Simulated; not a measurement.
# Cost against accuracy in the optics of LiH

Aim: to see which settings the spectrum of LiH depends on, and what each costs. The cell comes from an older database entry, whose edges can differ from later determinations, mostly by under a per cent.

Calculated with an electronic-structure code; DFT, PBE, plane-wave PAW, default files, scalar-relativistic, independent-particle optical response without local fields.

The database entry behind the starting cell differs from later determinations by our own check (the deuteride, about 0.2 % short), so it need not match the best structure at ambient conditions.

### 1. The starting structure

Symmetry: Fm-3m, No. 225, cubic system. The conventional cell has a = 4.074 Å, b = 4.074 Å, c = 4.074 Å, α = 90.00°, β = 90.00°, γ = 90.00°. Nearest to Li lie 6 H at 2.04 Å. Nearest to H lie 6 Li at 2.04 Å. Farther neighbours are not listed.

### 2. Spectrum

The spectrum is a sum over vertical transitions between filled and empty bands at the fixed density, so many empty bands are needed.

input.yaml reads:

```yaml
crystal:
  lattice:
    - [0.0, 2.03675, 2.03675]
    - [2.03675, 0.0, 2.03675]
    - [2.03675, 2.03675, 0.0]
  atoms:
    - { symbol: Li, position: [0.0, 0.0, 0.0] }
    - { symbol: H, position: [0.5, 0.5, 0.5] }
kpoints:
  mp_grid: { grid: [9, 9, 9] }
scf:
  occupations: { method: fixed }
hamiltonian:
  xc: pbe
  pseudopotentials: { kind: paw }
output:
  optics:
    e_range: [0, 22]
    de: 0.05
    sigma: 0.1
    nscf_kmesh: { grid: [16, 16, 16] }
    bands: { spectra_wanted_up_to: 22 }
```

On the command line:

```bash
> dft run input.yaml --threads 4 --pin off --max-ram 8192MiB --backend cpu --events-out ev --progress --plain --runs-dir out
```

Numbers of over 12 decimals in the logs are rounded to 6 here.

What it wrote:

```text
[...]
Crystal: 2 atoms, lattice volume = 16.898 Å³
Basis set: ecut = 420 eV, 331 PW (Γ)
Bands: 6, of which v1, the nominal top of the filled ones, is band 2 counted from 1 (1 counted from 0)
[...]
Space group: Fm-3m (ITA 225), of the structure as read, at distance tolerance 2.6e-5 Å
k-points: 35 of 729
[...]
preconditioner: auto → none  [insulator: Δε(μ)=3.287 eV  Ē_g=13.716 eV  n_scr=0 (ndim 8)  ℏωp=12.8 eV  f_vac=0.000  ε∞_Penn≈1.9]
[...]
SCF 1 converged in 6 iterations: F = -221.387405 eV  dr2 = 1.66e-12
[...]
SCF converged after 6 iterations
Free energy (F): -221.387405 eV
[...]
Fermi energy:    0.423636 eV
[...]
(head of the table of spectra)
# eps_inf(xx yy zz) = 4.349336 4.349336 4.349336
# eps_inf_bands = all
# eps_inf_summed_bands(xx yy zz) = 4.341050 4.341050 4.341050
# eps_inf_completed(xx yy zz) = 4.349336 4.349336 4.349336
# k_sum = mesh_cells
# eps2_relative_error = 0.0008
# eps_inf_relative_error = 0.0038
# f_sum_n_eff(xx yy zz) = 2.809699 2.809699 2.809699 of n_electrons = 4.000000
# f_sum_n_eff_momentum_only(xx yy zz) = 2.122666 2.122666 2.122666
# n_bands = 12
# n_bands_set_by = photon_energy
# valid_up_to_ev = 30.951809
# evaluated_top_ev = 83.400000
# all_electron_strengths = true
# band_completion = completed
# lanczos_steps = 4
# wanted_up_to_ev = 22.000000
# change_inside_cells = 0.0001 (estimated)
```

Wall time 1.8 s (4 threads of Intel Xeon Platinum 8375C at 2.90GHz (Ice Lake), shared host); peak memory 0.59 GiB.

Numbers from this step:

- electronic dielectric constant ε∞, mean over x, y and z (by symmetry where fewer were run): 4.349
- absorption onset, first axis (α over 10⁴ cm⁻¹, or the direct gap if that lies higher): 3.020 eV
- main peak of Im epsilon, first axis: 7.151 eV
- centre of weight of the strongest loss peak in the window: 14.89 eV
- photocurrent from vertical transitions in a film 500 nm thick on a perfect mirror (two passes), AM1.5G, no front reflection, all carriers collected: 1.756 mA/cm²
- least direct gap on the mesh: 3.020 eV
- bands summed: 12
- spectra valid up to: 30.95 eV
- program's estimate of the k-sum error in Im epsilon: 0.08 %
- electrons in the f-sum: 2.810

Table of Im ε, any direction by photon energy; read off at these points:

photon energy (eV), Im ε, any direction and a bar:
```
      2.0       0.00 
      3.0       0.58 ###
      4.0       4.12 ##################
      5.0       4.06 ##################
      6.0       5.12 ######################
      7.0       6.78 #############################
      7.2       6.91 ##############################
      8.0       3.98 #################
      9.0       2.06 #########
     10.0       1.20 #####
     11.0       1.03 ####
     12.0       0.98 ####
     13.0       0.65 ###
     14.0       0.44 ##
     15.0       0.30 #
     16.0       0.21 #
     17.0       0.18 #
     18.0       0.15 #
     19.0       0.11 
     20.0       0.08 
     21.0       0.06 
     22.0       0.07
```

The Im ε, any direction has its highest peak at 7.15 eV. 

### 3. Sum at the mesh points, 15×15×15

How good is the plain sum over mesh points?

Changes to input.yaml since step 2:

```diff
@@ -20,3 +20,4 @@
     sigma: 0.1
-    nscf_kmesh: { grid: [16, 16, 16] }
+    nscf_kmesh: { grid: [15, 15, 15] }
+    kdotp_interpolation: "off"
     bands: { spectra_wanted_up_to: 22 }
```

What it wrote:

```text
[...]
Crystal: 2 atoms, lattice volume = 16.898 Å³
Basis set: ecut = 420 eV, 331 PW (Γ)
Bands: 6, of which v1, the nominal top of the filled ones, is band 2 counted from 1 (1 counted from 0)
[...]
k-points: 35 of 729
[...]
SCF 1 converged in 6 iterations: F = -221.387405 eV  dr2 = 1.66e-12
[...]
SCF converged after 6 iterations
Free energy (F): -221.387405 eV
[...]
Fermi energy:    0.423636 eV
[...]
(head of the table of spectra)
# eps_inf(xx yy zz) = 4.349955 4.349955 4.349955
# eps_inf_bands = all
# eps_inf_summed_bands(xx yy zz) = 4.341663 4.341663 4.341663
# eps_inf_completed(xx yy zz) = 4.349955 4.349955 4.349955
# k_sum = mesh_points (output.optics.kdotp_interpolation: off)
# eps_inf_relative_error = 0.0002
# f_sum_n_eff(xx yy zz) = 2.810116 2.810116 2.810116 of n_electrons = 4.000000
# f_sum_n_eff_momentum_only(xx yy zz) = 2.122545 2.122545 2.122545
# n_bands = 12
# n_bands_set_by = photon_energy
# valid_up_to_ev = 31.426271
# evaluated_top_ev = 82.850000
# all_electron_strengths = true
# band_completion = completed
# lanczos_steps = 5
# wanted_up_to_ev = 22.000000
```

Run time: 1.1 s. Hardware: 4 threads; peak memory 0.33 GiB; 3 s of CPU time.

Read-outs, printed or worked out from the files:

- electronic dielectric constant ε∞, mean over x, y and z (by symmetry where fewer were run): 4.350
- centre of weight of the strongest loss peak in the window: 15.6 eV
- least direct gap on the mesh: 3.119 eV
- spectra valid up to: 31.43 eV

The sum runs over mesh points 0.18 Å⁻¹ apart with no interpolation, so peaks are partly noise of the mesh and static values carry its error.

The Im ε has structure finer than the step of the table below, so its rows give means over 1 eV, whole bins alone (the curve runs from 0 to 22 eV). Peaks (eV: height): base run 7.2: 6.95; sum at the mesh points, 15×15×15 4.3: 6.59, 5.0: 6.76, 5.2: 7.65, 6.1: 8.37, 6.4: 9.84, 7.2: 8.75, 8.1: 6.97.

The runs together. Table of Im ε by photon energy; means over each step:

| photon energy (eV) | base run | sum at the mesh points, 15×15×15 |
| --- | --- | --- |
| 2 | 0 | 0 |
| 3 | 1.39 | 1.17 |
| 4 | 4.06 | 4.68 |
| 5 | 4.12 | 4.06 |
| 6 | 5.14 | 5.14 |
| 7 | 6.35 | 5.89 |
| 8 | 3.86 | 4.07 |
| 9 | 2.10 | 1.99 |
| 10 | 1.22 | 1.20 |
| 11 | 1.02 | 1.09 |
| 12 | 0.977 | 0.901 |
| 13 | 0.652 | 0.698 |
| 14 | 0.441 | 0.422 |
| 15 | 0.305 | 0.341 |
| 16 | 0.217 | 0.179 |
| 17 | 0.177 | 0.196 |
| 18 | 0.148 | 0.133 |
| 19 | 0.106 | 0.116 |
| 20 | 0.0803 | 0.0748 |
| 21 | 0.0670 | 0.0707 |

ε∞ stays at 4.35, the least direct gap goes from 3.02 to 3.12 eV and the centre of weight of the strongest loss peak goes from 14.9 to 15.6 eV, in 58 % of the base run's time.

### 4. Norm-conserving files

The geometry of step 2 again, with the potentials and the cutoff changed.

Another family of potentials for the same physics.

This step: DFT, PBE, plane waves, norm-conserving files, scalar-relativistic, independent-particle optical response without local fields.

input.yaml, the sections that differ from step 3:

```yaml
hamiltonian:
  xc: pbe
  pseudopotentials: { kind: nc }
output:
  optics:
    e_range: [0, 22]
    de: 0.05
    sigma: 0.1
    nscf_kmesh: { grid: [16, 16, 16] }
    bands: { spectra_wanted_up_to: 22 }
# crystal, kpoints, scf: as in step 3
```

The cutoff isn't typed and follows the default for these files.

What it wrote:

```text
[...]
Crystal: 2 atoms, lattice volume = 16.898 Å³
Basis set: ecut = 1034.032677 eV, 1243 PW (Γ)
Bands: 6, of which v1, the nominal top of the filled ones, is band 2 counted from 1 (1 counted from 0)
[...]
k-points: 35 of 729
[...]
SCF 1 converged in 6 iterations: F = -213.572454 eV  dr2 = 3.93e-11
[...]
SCF converged after 6 iterations
Free energy (F): -213.572454 eV
[...]
Fermi energy:    0.323524 eV
[...]
(head of the table of spectra)
# eps_inf(xx yy zz) = 4.352923 4.352923 4.352923
# eps_inf_bands = all
# eps_inf_summed_bands(xx yy zz) = 4.343805 4.343805 4.343805
# eps_inf_completed(xx yy zz) = 4.352923 4.352923 4.352923
# k_sum = mesh_cells
# eps2_relative_error = 0.0008
# eps_inf_relative_error = 0.0038
# f_sum_n_eff(xx yy zz) = 2.849335 2.849335 2.849335 of n_electrons = 4.000000
# f_sum_n_eff_momentum_only(xx yy zz) = 2.827410 2.827410 2.827410
# n_bands = 12
# n_bands_set_by = photon_energy
# valid_up_to_ev = 30.963481
# evaluated_top_ev = 83.400000
# band_completion = completed
# lanczos_steps = 6
# wanted_up_to_ev = 22.000000
# change_inside_cells = 0.0001 (estimated)
```

The job ended after 2.2 s (4 threads; peak memory 0.6 GiB; 7.6 s of CPU time).

This step gave:

```
electronic dielectric constant ε∞, mean over x, y and z (by symmetry where fewer were run)                                                          : 4.353
absorption onset, first axis (α over 10⁴ cm⁻¹, or the direct gap if that lies higher)                                                               : 3.019 eV
main peak of Im epsilon, first axis                                                                                                                 : 7.149 eV
centre of weight of the strongest loss peak in the window                                                                                           : 14.89 eV
photocurrent from vertical transitions in a film 500 nm thick on a perfect mirror (two passes), AM1.5G, no front reflection, all carriers collected : 1.760 mA/cm²
least direct gap on the mesh                                                                                                                        : 3.019 eV
spectra valid up to                                                                                                                                 : 30.96 eV
electrons in the f-sum                                                                                                                              : 2.849
```

The runs together. The Im ε by photon energy; read off at these points:

| photon energy (eV) | base run | norm-conserving files |
| --- | --- | --- |
| 2.0 | 0 | 0 |
| 3.0 | 0.582 | 0.590 |
| 4.0 | 4.12 | 4.13 |
| 5.0 | 4.06 | 4.06 |
| 6.0 | 5.12 | 5.12 |
| 7.0 | 6.78 | 6.79 |
| 7.2 | 6.91 | 6.92 |
| 8.0 | 3.98 | 3.98 |
| 9.0 | 2.06 | 2.06 |
| 10.0 | 1.20 | 1.20 |
| 11.0 | 1.03 | 1.03 |
| 12.0 | 0.981 | 0.982 |
| 13.0 | 0.647 | 0.647 |
| 14.0 | 0.438 | 0.439 |
| 15.0 | 0.303 | 0.303 |
| 16.0 | 0.214 | 0.215 |
| 17.0 | 0.177 | 0.177 |
| 18.0 | 0.148 | 0.149 |
| 19.0 | 0.106 | 0.106 |
| 20.0 | 0.0799 | 0.0804 |
| 21.0 | 0.0640 | 0.0644 |
| 22.0 | 0.0735 | 0.0738 |

ε∞ stays at 4.35, the least direct gap stays at 3.02 eV, the onset stays at 3.02 eV and the main peak stays at 7.15 eV, at about the same cost.

### 5. Cost and result

Times are for 4 threads of Intel Xeon Platinum 8375C at 2.90GHz (Ice Lake), shared host. The runs compared:

| no. | run | centre of weight of the strongest loss peak in the window (eV) | least direct gap on the mesh (eV) | electronic dielectric constant ε∞, mean over x, y and z (by symmetry where fewer were run) | time | memory (GiB) |
| --- | --- | --- | --- | --- | --- | --- |
| 1 | spectrum | 14.89 | 3.020 | 4.349 | 1.8 s | 0.59 |
| 2 | sum at the mesh points, 15×15×15 (k not converged) | 15.6 | 3.119 | 4.350 | 1.1 s | 0.33 |
| 3 | norm-conserving files | 14.89 | 3.019 | 4.353 | 2.2 s | 0.60 |

### 6. Results

```json
{
 "electronic dielectric constant ε∞, mean over x, y and z (by symmetry where fewer were run) (independent particles)": "4.35",
 "absorption onset, first axis (α over 10⁴ cm⁻¹, or the direct gap if that lies higher)": "3.02 eV",
 "main peak of Im epsilon, first axis": "7.15 eV",
 "centre of weight of the strongest loss peak in the window, first axis": "14.9 eV",
 "photocurrent from vertical transitions in a film 500 nm thick on a perfect mirror (two passes), AM1.5G, no front reflection, all carriers collected": "1.76 mA/cm²"
}
```

What this shows: ε∞ changes by under 1 % in “norm-conserving files” and “sum at the mesh points, 15×15×15”. Lines 0.1 eV wide carry a tail of absorption under the direct gap, past the threshold already at 2.94 eV. Excitons and phonon-assisted transitions are missing, and so are local fields; PBE gaps are as a rule too small, which pulls the onset down and ε∞ up. In the base run ε includes the program's bounded estimate of what the bands above those summed add.

[Logs are printed without paths, hosts, clocks, repeated set-up lines and the standing remarks that a program may print on its own settings, such as how far it seeks lower states.]

[Hosts, paths, dates, database ids (printed as entryN), source tags and the programs' standing remarks are cut or masked in the printed files.]
